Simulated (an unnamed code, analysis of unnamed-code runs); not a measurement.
# Does Ag_K go to the (111) surface of K2S?, part 2 of 2

Question: does neutral Ag_K prefer the (111) surface of K2S or the inside, and by how much? The same defect is put at one site in each of several layers from the top towards the middle of one slab. Model: a cell of 36 host atoms with 1 K taken out and 1 Ag put in.

unnamed code; plane-wave PAW DFT, PBEsol; a slab with vacuum, neutral defects.

So far. Step 2 (The clean slab): On a dense mesh the slab's energy differs by 15 meV an atom, so the supercells take one more k-point along each vector. Step 3 (Does the supercell reconstruct?): Atoms end at most 0.03 Å from the small cell's positions, so the small cell's structure is at least a local minimum.

### Step 4. The defect, layer by layer

Level of this step: plane-wave PAW DFT, PBEsol, periodic cell with vacuum; relaxation of a neutral defect in a slab (unnamed code).

Each layer's defect is relaxed from random displacements. Layer 1 is shown in full.

layer1_M0.relax/input.yaml

```yaml
crystal:
  lattice:
    - [10.484808, 0.0, 0.0]
    - [5.242404, 9.08011, 0.0]
    - [0.0, 0.0, 24.0]
  atoms:
    - { symbol: K, position: [0.16547162, 0.16731357, 0.36866368] }
    - { symbol: K, position: [-0.00093911, 0.00046609, 0.54345733] }
    - { symbol: Ag, position: [0.33250682, 0.33377972, 0.71716292] }
    - { symbol: K, position: [0.33240674, 0.33387402, 0.45673653] }
    - { symbol: K, position: [0.16552777, 0.16735067, 0.6314582] }
    - { symbol: K, position: [-0.00145495, 0.00050661, 0.28300884] }
    - { symbol: S, position: [-0.00075328, 0.00060667, 0.67569197] }
    - { symbol: S, position: [0.33201594, 0.33401416, 0.32457291] }
    - { symbol: S, position: [0.16575949, 0.16711697, 0.50007935] }
    - { symbol: K, position: [0.165309, 0.66717791, 0.36878525] }
    - { symbol: K, position: [-0.00087127, 0.5004406, 0.54339991] }
    - { symbol: K, position: [0.33265299, 0.83397693, 0.71733367] }
    - { symbol: K, position: [0.33228524, 0.83383833, 0.45674022] }
    - { symbol: K, position: [0.16580873, 0.66725016, 0.63147484] }
    - { symbol: K, position: [-0.001644, 0.50088755, 0.28293379] }
    - { symbol: S, position: [-0.00088333, 0.50064092, 0.67560213] }
    - { symbol: S, position: [0.33211855, 0.83390816, 0.32461132] }
    - { symbol: S, position: [0.16567912, 0.6672267, 0.50011651] }
    - { symbol: K, position: [0.66523703, 0.16745713, 0.36869404] }
    - { symbol: K, position: [0.49892945, 0.00076578, 0.54349495] }
    - { symbol: K, position: [0.83220949, 0.33422314, 0.71730602] }
    - { symbol: K, position: [0.83224713, 0.33391337, 0.45672537] }
    - { symbol: K, position: [0.66578967, 0.1674439, 0.63152992] }
    - { symbol: K, position: [0.49858748, 0.00053172, 0.28296364] }
    - { symbol: S, position: [0.49919863, 0.00069676, 0.67560488] }
    - { symbol: S, position: [0.83209886, 0.33397994, 0.32457572] }
    - { symbol: S, position: [0.66580407, 0.16733293, 0.50016357] }
    - { symbol: K, position: [0.66539427, 0.66729207, 0.36883295] }
    - { symbol: K, position: [0.49901806, 0.50071242, 0.54352722] }
    - { symbol: K, position: [0.8328171, 0.83385242, 0.71729615] }
    - { symbol: K, position: [0.83194541, 0.83411624, 0.45683304] }
    - { symbol: K, position: [0.66576888, 0.66762208, 0.63144876] }
    - { symbol: K, position: [0.49877302, 0.50067707, 0.28289875] }
    - { symbol: S, position: [0.49923146, 0.50076118, 0.67569203] }
    - { symbol: S, position: [0.83191518, 0.83396839, 0.32463438] }
    - { symbol: S, position: [0.66575669, 0.66726335, 0.50011152] }
basis:
  ecutwfc: 420
  xc_grid: 2
hamiltonian:
  xc: pbesol
kpoints:
  mp_grid: { grid: [2, 2, 1] }
scf:
  occupations: { method: fermi_dirac, width: 0.01 }
  max_iter: 80
output:
  forces: true
relax:
  f_tol: 0.03
  max_steps: 90
  random_displacement: { amplitude: 0.05, seed: 354 }
```

Launch:

```bash
dft run input.yaml --threads 4 --pin off --max-ram 15073MiB --backend cpu --events-out ev --progress --plain --runs-dir out
```

Numbers of over 12 decimals in the logs are rounded to 6 here.

The program printed:

```text
[...]
Crystal: 36 atoms, lattice volume = 2284.877 Å³
Basis set: ecut = 420 eV, 44739 PW (Γ), exchange–correlation on 144×144×324 points (8 copies of the dense FFT grid, shifted against one another)
Bands: 185, of which v1, the nominal top of the filled ones, is band 149 counted from 1 (148 counted from 0)
Symmetry: 1 space group operations
k-points: 4
[...]
SCF iter   1: F=—  HF=-53043.112730 eV  |F-HF|=—  |Δ(HF+E_count)|=         —  Δρ=2.21e-3  dr2=2.54e-1  ethr=1.77e-3  ⟨swp⟩=7.2  Hψ=3015  notcnv=0  defer=74
[...]
SCF iter   6: F=-53043.064876 eV  HF=-53043.064874 eV  |F-HF|=2.21e-6  |Δ(HF+E_count)|=   2.21e-5  Δρ=1.29e-5  dr2=4.05e-6  ethr=7.55e-9  ⟨swp⟩=4.0  Hψ=2092  notcnv=0
SCF 1 converged in 6 iterations: F = -53043.064876 eV  dr2 = 4.05e-6
[...]
relax step   1: F+E_penalty+E_count = -53043.06487579 eV  Δ(F+E_penalty+E_count) = +0.000e0 eV  max|allowed force component| = 9.772e-1 eV/Å  Δτ_max = 0.0000 Å  (6 SCF iters, dr2 threshold 2.25e-5 eV, accepted)
[... from here on, the SCF cycles and remarks between the steps are left out, and one step in 2 is shown ...]
relax step   2: F+E_penalty+E_count = -53043.37227324 eV  Δ(F+E_penalty+E_count) = -3.074e-1 eV  max|allowed force component| = 7.723e-1 eV/Å  Δτ_max = 0.1949 Å  (5 SCF iters, dr2 threshold 5.97e-5 eV, accepted)
relax step   4: F+E_penalty+E_count = -53043.77532780 eV  Δ(F+E_penalty+E_count) = -1.455e-1 eV  max|allowed force component| = 2.249e-1 eV/Å  Δτ_max = 0.1995 Å  (5 SCF iters, dr2 threshold 1.00e-4 eV, accepted)
relax step   6: F+E_penalty+E_count = -53043.90780062 eV  Δ(F+E_penalty+E_count) = -7.328e-2 eV  max|allowed force component| = 2.096e-1 eV/Å  Δτ_max = 0.1950 Å  (6 SCF iters, dr2 threshold 6.69e-6 eV, accepted)
relax step   8: F+E_penalty+E_count = -53044.13394314 eV  Δ(F+E_penalty+E_count) = -1.188e-1 eV  max|allowed force component| = 2.245e-1 eV/Å  Δτ_max = 0.1949 Å  (5 SCF iters, dr2 threshold 3.79e-5 eV, accepted)
relax step  10: F+E_penalty+E_count = -53044.25857831 eV  Δ(F+E_penalty+E_count) = -2.946e-2 eV  max|allowed force component| = 1.135e-1 eV/Å  Δτ_max = 0.2000 Å  (6 SCF iters, dr2 threshold 5.21e-6 eV, accepted)
relax step  12: F+E_penalty+E_count = -53044.27484702 eV  Δ(F+E_penalty+E_count) = -1.627e-2 eV  max|allowed force component| = 3.517e-2 eV/Å  Δτ_max = 0.0535 Å  (8 SCF iters, accepted)
relax step  13: F+E_penalty+E_count = -53044.27690674 eV  Δ(F+E_penalty+E_count) = -2.060e-3 eV  max|allowed force component| = 1.417e-2 eV/Å  Δτ_max = 0.0253 Å  (6 SCF iters, accepted)
SCF converged after 6 iterations
Free energy (F): -53044.276907 eV
[...]
Internal energy: -53044.276907 eV  (E = F + TS)
E sigma→0 (E₀):  -53044.276907 eV
Fermi energy:    0.971927 eV
[...]
--- Forces (eV/Å), atoms counted from 1 ---
  atom   1  K     -0.00034505     0.00003221    -0.00074473
  atom   2  K     -0.00254584     0.00202645    -0.00229108
  atom   3  Ag    -0.01037905     0.00727262     0.01029371
  atom   4  K      0.00009241     0.00016587     0.00151422
  atom   5  K     -0.00004493    -0.00271512    -0.00447634
  atom   6  K     -0.00087416     0.00022817     0.00170421
  atom   7  S     -0.00117733     0.00024369     0.00346453
  atom   8  S     -0.00002333     0.00000260    -0.00147418
  atom   9  S      0.00165676     0.00087773     0.00346013
  atom  10  K     -0.00022795     0.00012460    -0.00102555
  atom  11  K      0.00215961    -0.00146416    -0.00041377
  atom  12  K      0.00107964    -0.00016118     0.00059162
  atom  13  K     -0.00060494     0.00046349     0.00075772
  atom  14  K      0.00253438     0.00169327    -0.00307587
[...]
atom  32  K      0.00391203    -0.00240047     0.00351168
  atom  33  K     -0.00068625    -0.00030084     0.00151727
  atom  34  S      0.00072618     0.00531655     0.00087127
  atom  35  S     -0.00058630     0.00024993    -0.00176249
  atom  36  S      0.00112206    -0.00132140     0.00242635
  max |Σ_I F_I| component: 1.52e-4 eV/Å
--- Relaxed structure (13 steps of the walk, 12 accepted, 0 SCFs on fresh bases) ---
  F+E_penalty+E_count = -53044.27690674 eV   max|allowed force component| = 1.417e-2 eV/Å
  atoms:
    - { symbol: K, position: [0.162622, 0.168783, 0.369683] }
    - { symbol: K, position: [0.027022, -0.014288, 0.545919] }
    - { symbol: Ag, position: [0.451486, 0.273468, 0.690173] }
    - { symbol: K, position: [0.328526, 0.334965, 0.456380] }
    - { symbol: K, position: [0.158411, 0.201296, 0.641124] }
    - { symbol: K, position: [-0.002545, 0.000578, 0.283019] }
    - { symbol: S, position: [0.014326, -0.008007, 0.678389] }
    - { symbol: S, position: [0.329413, 0.334574, 0.324592] }
    - { symbol: S, position: [0.163650, 0.171442, 0.502311] }
    - { symbol: K, position: [0.162620, 0.667145, 0.369684] }
    - { symbol: K, position: [-0.017449, 0.507895, 0.544241] }
    - { symbol: K, position: [0.323008, 0.837407, 0.722756] }
    - { symbol: K, position: [0.329995, 0.834231, 0.456283] }
    - { symbol: K, position: [0.158348, 0.638595, 0.641021] }
    - { symbol: K, position: [-0.003320, 0.500954, 0.282334] }
    - { symbol: S, position: [-0.058957, 0.528624, 0.673916] }
    - { symbol: S, position: [0.329203, 0.834675, 0.325113] }
    - { symbol: S, position: [0.163633, 0.663343, 0.502316] }
    - { symbol: K, position: [0.664435, 0.167052, 0.367254] }
    - { symbol: K, position: [0.490828, 0.013864, 0.544258] }
    - { symbol: K, position: [0.822292, 0.331578, 0.722460] }
[...]
- { symbol: S, position: [0.491203, 0.029649, 0.678837] }
    - { symbol: S, position: [0.830558, 0.334952, 0.324858] }
    - { symbol: S, position: [0.669820, 0.164319, 0.496854] }
[...]
- { symbol: K, position: [0.490861, 0.493760, 0.544278] }
    - { symbol: K, position: [0.822406, 0.844394, 0.722492] }
    - { symbol: K, position: [0.830353, 0.834258, 0.457407] }
    - { symbol: K, position: [0.635178, 0.681692, 0.630328] }
    - { symbol: K, position: [0.496179, 0.501778, 0.283151] }
    - { symbol: S, position: [0.491069, 0.477669, 0.678867] }
    - { symbol: S, position: [0.830554, 0.833085, 0.324847] }
    - { symbol: S, position: [0.652374, 0.673081, 0.501173] }
```

It took 5.3 min on 4 threads of Arm Neoverse V1, shared host; peak memory 7.1 GiB.

The steps of the relaxation:

```csv
step,energy less that of the first step (eV),largest force component (eV/Å)
1,0.0000,0.9772
2,-0.3074,0.7723
3,-0.5650,0.5262
4,-0.7105,0.2249
5,-0.7696,0.1914
6,-0.8429,0.2096
7,-0.9503,0.2020
8,-1.0691,0.2245
9,-1.1642,0.1273
10,-1.1937,0.1135
11,-1.1150,0.8994
12,-1.2100,0.0352
13,-1.2120,0.0142
```

Relaxation step 11 was tried and not accepted.

The atoms that moved most (Å, from the sites as typed, ahead of the random displacement, the mean shift of all atoms taken out):

```csv
atom,dx,dy,dz,length
Ag3,0.940,-0.542,-0.656,1.268
K23,0.403,-0.238,-0.274,0.542
S16,-0.454,0.260,-0.049,0.525
K14,-0.220,-0.254,0.221,0.402
K5,0.112,0.314,0.224,0.401
S34,-0.198,-0.204,0.068,0.292
S25,0.076,0.269,0.069,0.288
K32,-0.239,0.134,-0.035,0.276
```

The relaxed structure:

```xyz
36
Lattice="10.4848 0.0000 0.0000 5.2424 9.0801 0.0000 0.0000 0.0000 24.0000" Properties=species:S:1:pos:R:3
K     2.5899    1.5326    8.8724
K     0.2084   -0.1297   13.1021
Ag    6.1674    2.4831   16.5642
K     5.2006    3.0415   10.9531
K     2.7162    1.8278   15.3870
K    -0.0237    0.0052    6.7924
S     0.1082   -0.0727   16.2813
S     5.2078    3.0380    7.7902
S     2.6146    1.5567   12.0555
K     5.2025    6.0577    8.8724
K     2.4796    4.6117   13.0618
K     7.7767    7.6038   17.3461
K     7.8333    7.5749   10.9508
K     5.0080    5.7985   15.3845
K     2.5914    4.5487    6.7760
S     2.1531    4.8000   16.1740
S     7.8273    7.5789    7.8027
S     5.1932    6.0232   12.0556
K     7.8422    1.5169    8.8141
K     5.2189    0.1259   13.0622
K    10.3598    3.0108   17.3390
K    10.4561    3.0317   10.9779
K     8.2530    1.2762   14.8911
K     5.2053    0.0057    6.7954
S     5.3056    0.2692   16.2921
S    10.4642    3.0414    7.7966
S     7.8844    1.4920   11.9245
K    10.4534    6.0631    8.8634
K     7.7351    4.4834   13.0627
K    13.0494    7.6672   17.3398
K    13.0796    7.5752   10.9778
K    10.2334    6.1898   15.1279
K     7.8329    4.5562    6.7956
S     7.6529    4.3373   16.2928
S    13.0756    7.5645    7.7963
S    10.3686    6.1117   12.0282
```

Neighbours of Ag3 at the end:

```csv
atom,distance (Å)
S25,2.391
S34,2.391
K23,2.934
K5,3.705
K14,3.705
K21,4.296
K30,4.298
K29,4.327
K20,4.327
```

All relaxations:

```csv
layer,depth (Å),moment (μB),outcome,structures computed,largest displacement from the input (Å),time
1,0.00,0,converged,13,1.27,5.3 min
2,2.06,0,converged,8,0.86,3.3 min
3,4.17,0,converged,9,0.86,3.4 min
```

The relaxation ends 34 meV an atom lower than the displaced start, with a largest force component of 0.014 eV/Å.

### Step 5. Energies and states

Single points on the relaxed structures give the energies, all at one sampling, and show where the defect's states lie.

layer1_M0.point.pbesol/input.yaml

```yaml
crystal:
  lattice:
    - [10.484808, 0.0, 0.0]
    - [5.242404, 9.08011, 0.0]
    - [0.0, 0.0, 24.0]
  atoms:
    - { symbol: K, position: [0.16262248, 0.16878339, 0.36968308] }
    - { symbol: K, position: [0.02702224, -0.01428819, 0.54591921] }
    - { symbol: Ag, position: [0.45148616, 0.27346759, 0.69017298] }
[... 1 atom line left out ...]
    - { symbol: K, position: [0.15841072, 0.20129571, 0.64112409] }
[... 8 atom lines left out ...]
    - { symbol: K, position: [0.1583484, 0.63859518, 0.64102068] }
[... 1 atom line left out ...]
    - { symbol: S, position: [-0.0589574, 0.52862393, 0.67391628] }
[... 8 atom lines left out ...]
    - { symbol: S, position: [0.49120293, 0.02964853, 0.67883676] }
[... 8 atom lines left out ...]
    - { symbol: S, position: [0.49106867, 0.47766884, 0.67886745] }
[... 1 atom line left out ...]
    - { symbol: S, position: [0.65237392, 0.67308146, 0.50117319] }
basis:
  ecutwfc: 420
  xc_grid: 2
hamiltonian:
  xc: pbesol
kpoints:
  mp_grid: { grid: [2, 2, 1] }
scf:
  occupations: { method: fermi_dirac, width: 0.01 }
  max_iter: 80
output:
  forces: true
  eigenvalues: true
  eigenstates: { localisation: true }
  populations: true
checkpoint:
  write: "../layer1_M0.point.pbesol.run"
  compress: false
  write_wavefunctions: false
  write_every: 100000
```

The program printed:

```text
[...]
Crystal: 36 atoms, lattice volume = 2284.877 Å³
Basis set: ecut = 420 eV, 44739 PW (Γ), exchange–correlation on 144×144×324 points (8 copies of the dense FFT grid, shifted against one another)
Bands: 185, of which v1, the nominal top of the filled ones, is band 149 counted from 1 (148 counted from 0)
Symmetry: 1 space group operations
[...]
k-points: 4
[...]
SCF iter   1: F=—  HF=-53044.315118 eV  |F-HF|=—  |Δ(HF+E_count)|=         —  Δρ=2.04e-3  dr2=2.11e-1  ethr=1.77e-3  ⟨swp⟩=7.5  Hψ=3093  notcnv=0  defer=66
[...]
SCF iter   8: F=-53044.276907 eV  HF=-53044.276907 eV  |F-HF|=2.04e-8  |Δ(HF+E_count)|=   6.90e-7  Δρ=1.27e-6  dr2=5.17e-8  ethr=3.36e-11  ⟨swp⟩=20.0  Hψ=4784  notcnv=0
SCF 1 converged in 8 iterations: F = -53044.276907 eV  dr2 = 5.17e-8
[...]
SCF converged after 8 iterations
Free energy (F): -53044.276907 eV
[...]
Internal energy: -53044.276907 eV  (E = F + TS)
E sigma→0 (E₀):  -53044.276907 eV
Fermi energy:    0.971947 eV
[...]
--- Forces (eV/Å), atoms counted from 1 ---
  atom   1  K     -0.00035207     0.00002830    -0.00075411
  atom   2  K     -0.00256626     0.00204303    -0.00229289
  atom   3  Ag    -0.01037881     0.00727335     0.01028393
  [... 1 atom left out ...]
  atom   5  K     -0.00006198    -0.00270248    -0.00447794
  [... 8 atoms left out ...]
  atom  14  K      0.00252136     0.00169911    -0.00307516
  [... 1 atom left out ...]
  atom  16  S     -0.00110160     0.00122303     0.00026860
  [... 3 atoms left out ...]
  atom  20  K     -0.00098707    -0.00038918    -0.00283574
  atom  21  K     -0.00031745    -0.00157341    -0.00127637
  [... 1 atom left out ...]
  atom  23  K      0.01417261    -0.00725024    -0.01283606
  [... 1 atom left out ...]
  atom  25  S     -0.00469876    -0.00432510     0.00160290
  [... 3 atoms left out ...]
  atom  29  K      0.00015366     0.00038517    -0.00251436
  [... 4 atoms left out ...]
  atom  34  S      0.00070263     0.00526764     0.00086223
  [... 2 atoms left out ...]
  max |Σ_I F_I| component: 6.76e-5 eV/Å
--- Band table (eV) ---
[...]
[... further k-points left out ...]
--- Löwdin populations: 36 sites ---
  site symbol       q [e]
     0      K      8.3115
     1      K      8.3084
     2     Ag     18.6396
  [... 1 atom left out ...]
     4      K      8.3092
  [... 8 atoms left out ...]
    13      K      8.3093
  [... 1 atom left out ...]
    15      S      7.2559
  [... 3 atoms left out ...]
    19      K      8.3119
    20      K      8.2443
  [... 1 atom left out ...]
    22      K      8.3014
  [... 1 atom left out ...]
    24      S      7.0914
  [... 3 atoms left out ...]
    28      K      8.3120
  [... 4 atoms left out ...]
    33      S      7.0915
  [... 2 atoms left out ...]
  spilling = 0.006826 (of n_electrons = 298.000000)
```

The job ended after 67 s (4 threads; peak memory 7.3 GiB; 4.1 min of CPU time).

States next to the filling edge at the first k-point, on the run's own zero (eigenstates.tsv). The participation number counts the atoms that a state is spread over, of 36; bands count from 0.

```csv
spin,band,energy (eV),occupation,participation,largest share on,share
both,143,-0.248,2.00,5.3,S8,0.26
both,144,-0.233,2.00,3.8,S8,0.47
both,145,-0.220,2.00,6.1,S35,0.27
both,146,-0.126,2.00,2.6,S16,0.60
both,147,-0.104,2.00,2.1,S16,0.68
both,148,0.011,2.00,1.6,S16,0.78
both,149,1.926,0.00,26.0,K12,0.09
both,150,2.245,0.00,15.4,K24,0.11
both,151,2.844,0.00,16.7,K12,0.12
both,152,3.103,0.00,18.6,Ag3,0.14
both,153,3.187,0.00,27.7,K32,0.06
```

Under PBEsol, periodic cell with vacuum at the first k-point of a 2×2×1 Γ-centred mesh, the highest filled state is spread over 2 of 36 atoms, and the lowest empty one, 1.91 eV above it, is spread over 26 of 36 atoms.

Valence electrons by atom (Löwdin), nearest atoms first, with the excess over far atoms of the same element, which can also hold differences between inequivalent host sites (the log counts sites from 0):

```csv
atom,distance from the centre (Å),electrons,excess
Ag3,1.26,18.640,-
S34,2.90,7.091,-0.158
S25,2.91,7.091,-0.158
K14,3.32,8.309,0.018
K5,3.34,8.309,0.017
S16,3.70,7.256,0.007
K23,4.19,8.301,0.010
K29,5.06,8.312,0.020
```

Against the clean slab and K (bcc) and Ag (fcc):

```csv
layer,depth (Å),total moment (μB),formation energy (eV),against the deepest layer (eV)
1,0.00,0,1.84,-0.07
2,2.06,0,1.85,-0.07
3,4.17,0,1.92,0.00
```

### Step 6. Summary of results

```yaml
highest_less_deepest_of_the_layers_obtained_pbesol: -0.07 eV
layer_of_the_lowest_energy_pbesol: 1
```

In words: Under PBEsol Ag_K is 0.07 eV lower in layer 1 than in layer 3, 4.2 Å down, and the next layer ties with it within 0.03 eV, so it prefers the region near the surface. The two deepest layers differ by 0.07 eV, a small step, but no smaller than those above it. The clean slab's gap at this sampling is 2.16 eV. Limits: neutral states alone; one site a layer, which need not be the same crystallographic site in every layer, at most four layers; one defect on one side of the slab, 10.5 Å from its images and with no dipole correction; the deepest layer of so thin a slab is not yet bulk, and the thickness was not varied; the in-plane lattice is the database's, not relaxed here; no adsorbates, no temperature.

[Logs are printed without paths, hosts, clocks, repeated set-up lines and the standing remarks that a program may print on its own settings, such as how far it seeks lower states.]

[Hosts, paths, dates, database ids (printed as entryN), source tags and the programs' standing remarks are cut or masked in the printed files.]

[Maps of the electrostatic potential energy from the unnamed code leave out the sawtooth potential of an applied field or a dipole correction, so their vacuum need not be flat.]
